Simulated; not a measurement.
**Preparing NbPO5 (P4/nmm) as a host crystal**

Aim: the runs on the perfect crystal NbPO5 (P4/nmm) that a defect calculation needs first.

Program: an electronic-structure code. Level of theory: plane-wave PAW DFT, PBEsol; single point of the host's primitive cell on a dense mesh, in the first sound run; inputs show where later runs differ. Results are calculated unless marked as measured.

### Step 1. The starting structure

It takes space group P4/nmm (No. 129, tetragonal). The conventional cell has a = 6.448 Å, b = 6.448 Å, c = 4.073 Å, α = 90.00°, β = 90.00°, γ = 90.00°. Nb has 5 O at 1.77 to 1.98 Å nearest. Nearest to P lie 4 O at 1.54 Å. Nearest to O lie 1 P at 1.54 Å and 1 Nb at 1.98 Å. Nearest to O lie 1 Nb at 1.77 Å. Farther neighbours and most contacts between anions are not listed.

### Step 2. Primitive cell on a dense mesh

A dense mesh gives the host's converged energy, against which the supercell's sampling is tested.

The input, dense/input.yaml:

```yaml
crystal:
  lattice:
    - [6.448344443, 0.0, 0.0]
    - [0.0, 6.448344443, 0.0]
    - [0.0, 0.0, 4.0730391254]
  atoms:
    - { symbol: Nb, position: [0.5, 0.0, 0.2214138807] }
    - { symbol: Nb, position: [0.0, 0.5, 0.7785861193] }
    - { symbol: P, position: [0.0, 0.0, 0.5] }
    - { symbol: P, position: [0.5, 0.5, 0.5] }
    - { symbol: O, position: [0.0, 0.8049163147, 0.7163046423] }
    - { symbol: O, position: [0.0, 0.1950836853, 0.7163046423] }
    - { symbol: O, position: [0.0, 0.5, 0.2128988282] }
    - { symbol: O, position: [0.5, 0.0, 0.7871011718] }
    - { symbol: O, position: [0.6950836853, 0.5, 0.7163046423] }
    - { symbol: O, position: [0.3049163147, 0.5, 0.7163046423] }
    - { symbol: O, position: [0.1950836853, 0.0, 0.2836953577] }
    - { symbol: O, position: [0.5, 0.3049163147, 0.2836953577] }
    - { symbol: O, position: [0.5, 0.6950836853, 0.2836953577] }
    - { symbol: O, position: [0.8049163147, 0.0, 0.2836953577] }
basis:
  ecutwfc: 420
  xc_grid: 2
hamiltonian:
  xc: pbesol
kpoints:
  mp_grid: { grid: [5, 5, 7] }
scf:
  occupations: { method: fermi_dirac, width: 0.01 }
  max_iter: 80
```

Launch:

```sh
dft run input.yaml --threads 4 --pin off --max-ram 7536MiB --backend cpu --events-out ev --progress --plain --runs-dir out
```

Numbers of over 12 decimals in the logs are rounded to 6 here.

What it wrote:

```text
Engine: dft, x86_64-unknown-linux-gnu
Pseudopotentials: kind: paw
Pseudopotential: Nb, paw, valence charge 13, recommended cutoff 420 eV (normal), Nb.paw
Pseudopotential: P, paw, valence charge 5, recommended cutoff 420 eV (normal), P.paw
Pseudopotential: O, paw, valence charge 6, recommended cutoff 420 eV (normal), O.paw
Functional definition: PBEsol
  exchange = pbesol_x
  correlation = pbesol_c
Crystal: 14 atoms, lattice volume = 169.362 Å³
Basis set: ecut = 420 eV, 3345 PW (Γ), exchange–correlation on 90×90×60 points (8 copies of the dense FFT grid, shifted against one another)
Bands: 62, of which v1, the nominal top of the filled ones, is band 48 counted from 1 (47 counted from 0)
Symmetry: 16 space group operations
Space group: P4/nmm (ITA 129), of the structure as read, at distance tolerance 5.5e-5 Å
k-points: 24 of 175
Non-local potential: Nb, projectors of the file, l = 0: 3, l = 1: 2, l = 2: 2, l = 3: 1
Non-local potential: P, projectors of the file, l = 0: 2, l = 1: 2, l = 2: 2
Non-local potential: O, projectors of the file, l = 0: 2, l = 1: 2, l = 2: 1
PAW form: soft (Blöchl's): semilocal exchange-correlation on the pseudo side does not see the compensation charge
PAW frozen core: Nb, regenerated for the run's functional, and the local potential with it (the file was generated under x = pbe(κ = 0.804, μ = 0.219515), c = pbe(β = 0.066725))
PAW frozen core: P, regenerated for the run's functional, and the local potential with it (the file was generated under x = pbe(κ = 0.804, μ = 0.219515), c = pbe(β = 0.066725))
PAW frozen core: O, regenerated for the run's functional, and the local potential with it (the file was generated under x = pbe(κ = 0.804, μ = 0.219515), c = pbe(β = 0.066725))
PAW one-centre angular grid: Nb, 590 points (default); XC on 64 Gauss nodes
PAW one-centre angular grid: P, 110 points (default); XC on 64 Gauss nodes
PAW one-centre angular grid: O, 110 points (default); XC on 64 Gauss nodes
Initial density: superposition of atomic densities (neutral atoms: chi_scale 0, normalization atom), corrected by the library's trained network
Initial wavefunctions: pseudopotential atomic-orbital guess
Functional: x = pbesol(κ = 0.804, μ = 0.123457), c = pbesol(β = 0.046)
SCF iter   1: F=—  HF=-16089.425046 eV  |F-HF|=—  |Δ(HF+E_count)|=         —  Δρ=1.54e-2  dr2=3.33e-1  ethr=1.77e-3  ⟨swp⟩=7.3  Hψ=7169  notcnv=0  defer=47
preconditioner: auto → Resta (q_TF=auto, 2.482 Å⁻¹)  ε∞=4.6  [insulator: Δε(μ)=3.118 eV  Ē_g=13.486 eV  σ=0.010 eV  W_gap=1.00  n_scr=38 (ndim 8)  ℏωp=25.5 eV  f_vac=0.076  D(μ)=0.00/eV (n_scr^D=0)  ε∞_Penn≈4.6]
SCF iter   2: F=—  HF=-16089.356619 eV  |F-HF|=—  |Δ(HF+E_count)|=   6.84e-2  Δρ=5.06e-3  dr2=4.49e-2  ethr=3.47e-4  ⟨swp⟩=2.8  Hψ=2671  notcnv=0  defer=183
SCF iter   3: F=—  HF=-16089.349147 eV  |F-HF|=—  |Δ(HF+E_count)|=   7.47e-3  Δρ=1.59e-3  dr2=3.37e-3  ethr=4.67e-5  ⟨swp⟩=3.0  Hψ=2364  notcnv=0  defer=63
automatic band count: iteration 3 solves 57 bands in place of 62: the levels show a gap, and the empty bands left out lie too high to hold charge; the band table lists the bands solved (type scf.n_extra_bands for more)
SCF iter   4: F=—  HF=-16089.349052 eV  |F-HF|=—  |Δ(HF+E_count)|=   9.55e-5  Δρ=7.46e-4  dr2=7.88e-4  ethr=3.51e-6  ⟨swp⟩=2.6  Hψ=2435  notcnv=0  defer=63
SCF iter   5: F=—  HF=-16089.349104 eV  |F-HF|=—  |Δ(HF+E_count)|=   5.20e-5  Δρ=2.29e-4  dr2=7.76e-5  ethr=8.21e-7  ⟨swp⟩=2.7  Hψ=2403  notcnv=0  defer=63
SCF iter   6: F=—  HF=-16089.349100 eV  |F-HF|=—  |Δ(HF+E_count)|=   3.72e-6  Δρ=4.47e-5  dr2=4.21e-6  ethr=8.08e-8  ⟨swp⟩=2.0  Hψ=2034  notcnv=0  defer=63
SCF iter   7: F=—  HF=-16089.349104 eV  |F-HF|=—  |Δ(HF+E_count)|=   4.05e-6  Δρ=1.68e-5  dr2=4.72e-7  ethr=4.38e-9  ⟨swp⟩=2.0  Hψ=2137  notcnv=0  defer=63
SCF iter   8: F=-16089.349104 eV  HF=-16089.349104 eV  |F-HF|=2.22e-8  |Δ(HF+E_count)|=   2.23e-7  Δρ=2.75e-6  dr2=1.41e-8  ethr=1.76e-10  ⟨swp⟩=3.0  Hψ=2892  notcnv=0
SCF 1 converged in 8 iterations: F = -16089.349104 eV  dr2 = 1.41e-8
  greatest PAW one-centre occupation: 0.998 electrons in one spin orbital (limit 2), on the Nb atom at site 1 (counted from 0), in its partial waves of l = 0
SCF converged after 8 iterations
Free energy (F): -16089.349104 eV
Harris-Foulkes:  -16089.349104 eV  (|F-HF|=2.22e-8)
Internal energy: -16089.349104 eV  (E = F + TS)
E sigma→0 (E₀):  -16089.349104 eV
Fermi energy:    7.244097 eV
--- Per-component energies (eV) ---
  E_band       = -607.226076
  E_kinetic    = 2703.615589
  E_local      = -6445.108250  (includes V_loc(G=0)·N_el)
  E_nonlocal   = 777.708151
  E_hartree    = 2214.674572
  E_xc         = -1200.340318
  E_vxc        = -1481.909353  (∫ρ·V_xc dr)
  E_paw        = -8668.043167  (= ΣΔE_a)
  E_vpaw       = -590.909172  (= ΣTr[D̂ρ^β])
  E_aug_tail   = 0.024733  (compensation charges beyond the density's cutoff)
  E_ewald      = -5472.702902
  E_core_change = 0.822489  (= ΣΔE_core)
  E_smearing   = -0.000000  (= −TS)
  E_closure    = 0.000000  (closes the sum)
  Σ components = -16089.349104   (vs F -16089.349104, Δ=0.00e0)
```

Run time: 1.9 s. Hardware: 4 threads of Intel Xeon 6975P-C (Granite Rapids), shared host; peak memory 0.7 GiB; 6.8 s of CPU time.

The column dr2 measures how far the density is from self-consistency, as an energy; F and HF (Harris–Foulkes) agree once it is small.

### Step 3. Self-consistent run

This step: plane-wave PAW DFT, PBEsol; single point of the defect-free supercell, a test of its k-points.

System of this step: NbPO5 (P4/nmm). It takes space group P4/nmm (No. 129, tetragonal). The conventional cell has a = 6.448 Å, b = 6.448 Å, c = 4.073 Å, α = 90.00°, β = 90.00°, γ = 90.00°. Nearest to Nb lie 5 O at 1.77 to 1.98 Å. Nearest to P lie 4 O at 1.54 Å. Nearest to O lie 1 P at 1.54 Å and 1 Nb at 1.98 Å. Nearest to O lie 1 Nb at 1.77 Å. Farther neighbours and most contacts between anions are not listed.

The input, pristine.sampling/input.yaml:

```yaml
crystal:
  lattice:
    - [0.0, 6.448344443, 4.0730391254]
    - [6.448344443, 0.0, 4.0730391254]
    - [6.448344443, 6.448344443, 0.0]
  atoms:
    - { symbol: Nb, position: [0.3607069403, 0.8607069403, 0.6392930597] }
    - { symbol: Nb, position: [0.8607069403, 0.3607069403, 0.1392930597] }
    - { symbol: Nb, position: [0.1392930597, 0.6392930597, 0.3607069403] }
    - { symbol: Nb, position: [0.6392930597, 0.1392930597, 0.8607069403] }
    - { symbol: P, position: [0.25, 0.25, 0.75] }
    - { symbol: P, position: [0.75, 0.75, 0.25] }
    - { symbol: P, position: [0.25, 0.25, 0.25] }
    - { symbol: P, position: [0.75, 0.75, 0.75] }
    - { symbol: O, position: [0.2606104785, 0.4556941638, 0.5443058362] }
    - { symbol: O, position: [0.7606104785, 0.9556941638, 0.0443058362] }
    - { symbol: O, position: [0.4556941638, 0.2606104785, 0.7393895215] }
    - { symbol: O, position: [0.9556941638, 0.7606104785, 0.2393895215] }
    - { symbol: O, position: [0.3564494141, 0.8564494141, 0.1435505859] }
    - { symbol: O, position: [0.8564494141, 0.3564494141, 0.6435505859] }
    - { symbol: O, position: [0.1435505859, 0.6435505859, 0.8564494141] }
    - { symbol: O, position: [0.6435505859, 0.1435505859, 0.3564494141] }
    - { symbol: O, position: [0.2606104785, 0.4556941638, 0.2393895215] }
    - { symbol: O, position: [0.7606104785, 0.9556941638, 0.7393895215] }
    - { symbol: O, position: [0.4556941638, 0.2606104785, 0.0443058362] }
    - { symbol: O, position: [0.9556941638, 0.7606104785, 0.5443058362] }
    - { symbol: O, position: [0.0443058362, 0.2393895215, 0.9556941638] }
    - { symbol: O, position: [0.5443058362, 0.7393895215, 0.4556941638] }
    - { symbol: O, position: [0.0443058362, 0.2393895215, 0.2606104785] }
    - { symbol: O, position: [0.5443058362, 0.7393895215, 0.7606104785] }
    - { symbol: O, position: [0.2393895215, 0.0443058362, 0.4556941638] }
    - { symbol: O, position: [0.7393895215, 0.5443058362, 0.9556941638] }
    - { symbol: O, position: [0.2393895215, 0.0443058362, 0.7606104785] }
    - { symbol: O, position: [0.7393895215, 0.5443058362, 0.2606104785] }
basis:
  ecutwfc: 420
  xc_grid: 2
hamiltonian:
  xc: pbesol
kpoints:
  mp_grid: { grid: [1, 1, 1] }
scf:
  occupations: { method: fermi_dirac, width: 0.01 }
  max_iter: 80
```

What it wrote:

```text
[...]
Crystal: 28 atoms, lattice volume = 338.723 Å³
Basis set: ecut = 420 eV, 6633 PW (Γ), exchange–correlation on 108×108×128 points (8 copies of the dense FFT grid, shifted against one another)
Bands: 124, of which v1, the nominal top of the filled ones, is band 96 counted from 1 (95 counted from 0)
Symmetry: 32 space group operations
[...]
k-points: 1
[...]
SCF iter   1: F=—  HF=-32178.535211 eV  |F-HF|=—  |Δ(HF+E_count)|=         —  Δρ=1.69e-2  dr2=7.94e-1  ethr=1.77e-3  ⟨swp⟩=6.0  Hψ=569  notcnv=0  defer=12
[...]
SCF iter   8: F=-32178.347838 eV  HF=-32178.347838 eV  |F-HF|=4.31e-8  |Δ(HF+E_count)|=   5.64e-7  Δρ=3.37e-6  dr2=4.28e-8  ethr=1.76e-10  ⟨swp⟩=3.0  Hψ=269  notcnv=0
SCF 1 converged in 8 iterations: F = -32178.347838 eV  dr2 = 4.28e-8
[...]
SCF converged after 8 iterations
Free energy (F): -32178.347838 eV
[...]
Internal energy: -32178.347838 eV  (E = F + TS)
E sigma→0 (E₀):  -32178.347838 eV
Fermi energy:    7.331779 eV
[...]
```

Wall time 0.63 s (4 threads); peak memory 0.55 GiB.

This step gave:

| Item | Value |
| --- | --- |
| energy over dense mesh | 0.01251 eV/atom |

### Step 4. Defect free supercell relaxed from its symmetric sites

This cell, the one that will hold the defects, is built from the relaxed host. Its coarser k-points can move the atoms a little, so it is relaxed from the symmetric sites, as the reference for the test of stability.

This step: plane-wave PAW DFT, PBEsol; relaxation of the defect-free supercell from its symmetric sites.

pristine.symmetric/input.yaml, as its differences from pristine.sampling/input.yaml of step 3:

```diff
@@ -44 +44,12 @@
   max_iter: 80
+output:
+  forces: true
+relax:
+  f_tol: 0.01
+  max_steps: 60
+  escape_saddle: false
+checkpoint:
+  write: "../pristine.symmetric.run"
+  compress: false
+  write_wavefunctions: false
+  write_every: 100000
```

What it wrote:

```text
[... repeated set-up lines and file paths are left out, and long positions are rounded to six places ...]
[...]
Crystal: 28 atoms, lattice volume = 338.723 Å³
Basis set: ecut = 420 eV, 6633 PW (Γ), exchange–correlation on 108×108×128 points (8 copies of the dense FFT grid, shifted against one another)
Bands: 124, of which v1, the nominal top of the filled ones, is band 96 counted from 1 (95 counted from 0)
Symmetry: 32 space group operations
[...]
k-points: 1
[...]
SCF iter   1: F=—  HF=-32178.535212 eV  |F-HF|=—  |Δ(HF+E_count)|=         —  Δρ=1.69e-2  dr2=7.94e-1  ethr=1.77e-3  ⟨swp⟩=6.0  Hψ=569  notcnv=0  defer=12
[...]
SCF iter   7: F=-32178.347838 eV  HF=-32178.347837 eV  |F-HF|=3.75e-7  |Δ(HF+E_count)|=   2.29e-6  Δρ=1.67e-5  dr2=7.30e-7  ethr=1.30e-9  ⟨swp⟩=3.0  Hψ=477  notcnv=0
SCF 1 converged in 7 iterations: F = -32178.347838 eV  dr2 = 7.30e-7
[...]
relax step   1: F+E_penalty+E_count = -32178.34783779 eV  Δ(F+E_penalty+E_count) = +0.000e0 eV  max|allowed force component| = 7.286e-1 eV/Å  Δτ_max = 0.0000 Å  (7 SCF iters, dr2 threshold 2.50e-6 eV, accepted)
[... the SCF cycles and remarks between the steps are left out from here to the last step ...]
relax step   2: F+E_penalty+E_count = -32178.39640431 eV  Δ(F+E_penalty+E_count) = -4.857e-2 eV  max|allowed force component| = 3.154e-1 eV/Å  Δτ_max = 0.0336 Å  (5 SCF iters, dr2 threshold 3.32e-5 eV, accepted)
relax step   3: F+E_penalty+E_count = -32178.40609079 eV  Δ(F+E_penalty+E_count) = -9.686e-3 eV  max|allowed force component| = 5.672e-2 eV/Å  Δτ_max = 0.0092 Å  (5 SCF iters, dr2 threshold 6.22e-6 eV, accepted)
relax step   4: F+E_penalty+E_count = -32178.40879367 eV  Δ(F+E_penalty+E_count) = -2.703e-3 eV  max|allowed force component| = 4.228e-2 eV/Å  Δτ_max = 0.0035 Å  (6 SCF iters, dr2 threshold 2.01e-7 eV, accepted)
relax step   5: F+E_penalty+E_count = -32178.40944112 eV  Δ(F+E_penalty+E_count) = -6.474e-4 eV  max|allowed force component| = 1.681e-2 eV/Å  Δτ_max = 0.0023 Å  (6 SCF iters, dr2 threshold 1.12e-7 eV, accepted)
SCF iter   1: F=—  HF=-32178.409552 eV  |F-HF|=—  |Δ(HF+E_count)|=         —  Δρ=1.13e-4  dr2=1.63e-5  ethr=5.67e-8  ⟨swp⟩=3.0  Hψ=244  notcnv=0  defer=20
[...]
SCF iter   5: F=-32178.409466 eV  HF=-32178.409466 eV  |F-HF|=1.55e-9  |Δ(HF+E_count)|=   7.62e-9  Δρ=2.48e-6  dr2=1.88e-8  ethr=5.21e-11  ⟨swp⟩=4.0  Hψ=380  notcnv=0
SCF 6 converged in 5 iterations: F = -32178.409466 eV  dr2 = 1.88e-8
relax step   6: F+E_penalty+E_count = -32178.40946620 eV  Δ(F+E_penalty+E_count) = -2.508e-5 eV  max|allowed force component| = 1.557e-4 eV/Å  Δτ_max = 0.0008 Å  (5 SCF iters, accepted)
SCF converged after 5 iterations
Free energy (F): -32178.409466 eV
[...]
Internal energy: -32178.409466 eV  (E = F + TS)
E sigma→0 (E₀):  -32178.409466 eV
Fermi energy:    7.338942 eV
[...]
--- Forces (eV/Å), atoms counted from 1 ---
  atom   1  Nb    -0.00000000    -0.00000000     0.00002033
  atom   2  Nb     0.00000000     0.00000000     0.00002033
  atom   3  Nb     0.00000000     0.00000000    -0.00002033
  atom   4  Nb    -0.00000000    -0.00000000    -0.00002033
  atom   5  P      0.00000000     0.00000000    -0.00000000
  atom   6  P      0.00000000     0.00000000    -0.00000000
  atom   7  P      0.00000000     0.00000000     0.00000000
  atom   8  P      0.00000000     0.00000000    -0.00000000
  atom   9  O     -0.00000000     0.00003960    -0.00003328
  atom  10  O     -0.00000000     0.00003960    -0.00003328
  atom  11  O     -0.00000000    -0.00003960    -0.00003328
  atom  12  O     -0.00000000    -0.00003960    -0.00003328
  atom  13  O     -0.00000000    -0.00000000    -0.00015569
  atom  14  O     -0.00000000     0.00000000    -0.00015569
  atom  15  O     -0.00000000     0.00000000     0.00015569
  atom  16  O     -0.00000000    -0.00000000     0.00015569
  atom  17  O     -0.00003960     0.00000000    -0.00003328
  atom  18  O     -0.00003960    -0.00000000    -0.00003328
  atom  19  O      0.00003960    -0.00000000    -0.00003328
  atom  20  O      0.00003960    -0.00000000    -0.00003328
  atom  21  O     -0.00003960     0.00000000     0.00003328
  atom  22  O     -0.00003960    -0.00000000     0.00003328
  atom  23  O      0.00000000     0.00003960     0.00003328
  atom  24  O      0.00000000     0.00003960     0.00003328
  atom  25  O      0.00000000    -0.00003960     0.00003328
  atom  26  O      0.00000000    -0.00003960     0.00003328
  atom  27  O      0.00003960    -0.00000000     0.00003328
  atom  28  O      0.00003960    -0.00000000     0.00003328
  max |Σ_I F_I| component: 4.74e-20 eV/Å
--- Relaxed structure (6 steps of the walk, 6 accepted, 0 SCFs on fresh bases) ---
  F+E_penalty+E_count = -32178.40946620 eV   max|allowed force component| = 1.557e-4 eV/Å
  atoms:
    - { symbol: Nb, position: [0.355841, 0.855841, 0.644159] }
    - { symbol: Nb, position: [0.855841, 0.355841, 0.144159] }
    - { symbol: Nb, position: [0.144159, 0.644159, 0.355841] }
    - { symbol: Nb, position: [0.644159, 0.144159, 0.855841] }
    - { symbol: P, position: [0.25, 0.25, 0.75] }
    - { symbol: P, position: [0.75, 0.75, 0.25] }
    - { symbol: P, position: [0.25, 0.25, 0.25] }
    - { symbol: P, position: [0.75, 0.75, 0.75] }
    - { symbol: O, position: [0.259206, 0.454981, 0.545019] }
    - { symbol: O, position: [0.759206, 0.954981, 0.045019] }
    - { symbol: O, position: [0.454981, 0.259206, 0.740794] }
    - { symbol: O, position: [0.954981, 0.759206, 0.240794] }
    - { symbol: O, position: [0.359814, 0.859814, 0.140186] }
    - { symbol: O, position: [0.859814, 0.359814, 0.640186] }
    - { symbol: O, position: [0.140186, 0.640186, 0.859814] }
    - { symbol: O, position: [0.640186, 0.140186, 0.359814] }
    - { symbol: O, position: [0.259206, 0.454981, 0.240794] }
    - { symbol: O, position: [0.759206, 0.954981, 0.740794] }
    - { symbol: O, position: [0.454981, 0.259206, 0.045019] }
    - { symbol: O, position: [0.954981, 0.759206, 0.545019] }
    - { symbol: O, position: [0.045019, 0.240794, 0.954981] }
    - { symbol: O, position: [0.545019, 0.740794, 0.454981] }
    - { symbol: O, position: [0.045019, 0.240794, 0.259206] }
    - { symbol: O, position: [0.545019, 0.740794, 0.759206] }
    - { symbol: O, position: [0.240794, 0.045019, 0.454981] }
    - { symbol: O, position: [0.740794, 0.545019, 0.954981] }
    - { symbol: O, position: [0.240794, 0.045019, 0.759206] }
    - { symbol: O, position: [0.740794, 0.545019, 0.259206] }
```

Elapsed: 3.6 s, on 4 threads; peak memory 0.58 GiB.

The steps of the relaxation:

| step | energy less that of the first step (eV) | largest force component (eV/Å) |
| --- | --- | --- |
| 1 | 0.0000 | 0.7286 |
| 2 | -0.0486 | 0.3154 |
| 3 | -0.0583 | 0.0567 |
| 4 | -0.0610 | 0.0423 |
| 5 | -0.0616 | 0.0168 |
| 6 | -0.0616 | 0.0002 |

Forces are held to the 32 operations that the run works with; a distortion that breaks them can't arise in this run.

The atoms that moved most (Å):

| atom | dx | dy | dz | length |
| --- | --- | --- | --- | --- |
| Nb4 | 0.000 | 0.000 | 0.040 | 0.040 |
| Nb3 | 0.000 | 0.000 | 0.040 | 0.040 |
| Nb2 | 0.000 | 0.000 | -0.040 | 0.040 |
| Nb1 | 0.000 | 0.000 | -0.040 | 0.040 |
| O13 | 0.000 | 0.000 | 0.027 | 0.027 |
| O14 | 0.000 | 0.000 | 0.027 | 0.027 |
| O15 | 0.000 | 0.000 | -0.027 | 0.027 |
| O16 | 0.000 | 0.000 | -0.027 | 0.027 |

The relaxed structure:

```xyz
28
Lattice="0.0000 6.4483 4.0730 6.4483 0.0000 4.0730 6.4483 6.4483 0.0000" Properties=species:S:1:pos:R:3 pbc="T T T"
Nb    9.6725    6.4483    4.9352
Nb    3.2242    6.4483    4.9352
Nb    6.4483    3.2242    3.2108
Nb    6.4483    9.6725    3.2108
P     6.4483    6.4483    2.0365
P     6.4483    6.4483    6.1096
P     3.2242    3.2242    2.0365
P     9.6725    9.6725    6.1096
O     6.4483    5.1859    2.9089
O     6.4483    5.1859    6.9820
O     6.4483    7.7108    2.9089
O     6.4483    7.7108    6.9820
O     6.4483    3.2242    4.9676
O     6.4483    9.6725    4.9676
O     9.6725    6.4483    3.1785
O     3.2242    6.4483    3.1785
O     4.4866    3.2242    2.9089
O    10.9349    9.6725    6.9820
O     1.9618    3.2242    2.9089
O     8.4101    9.6725    6.9820
O     7.7108    6.4483    1.1641
O     7.7108    6.4483    5.2372
O     3.2242    1.9618    1.1641
O     9.6725    8.4101    5.2372
O     3.2242    4.4866    1.1641
O     9.6725   10.9349    5.2372
O     5.1859    6.4483    1.1641
O     5.1859    6.4483    5.2372
```

The relaxation ends 2.2 meV an atom lower, with a largest force component of 1.6e-4 eV/Å.

(Continued in part 2 of 2.)

[Logs are printed without paths, hosts, clocks, repeated set-up lines and the standing remarks that a program may print on its own settings, such as how far it seeks lower states.]

[Hosts, paths, dates, database ids (printed as entryN), source tags and the programs' standing remarks are cut or masked in the printed files.]

[Runs of the host that timed out are not shown.]

[For some hosts the program warned that the k-mesh of the response run may be too coarse for force constants and the static dielectric constant; such warnings are not always shown.]
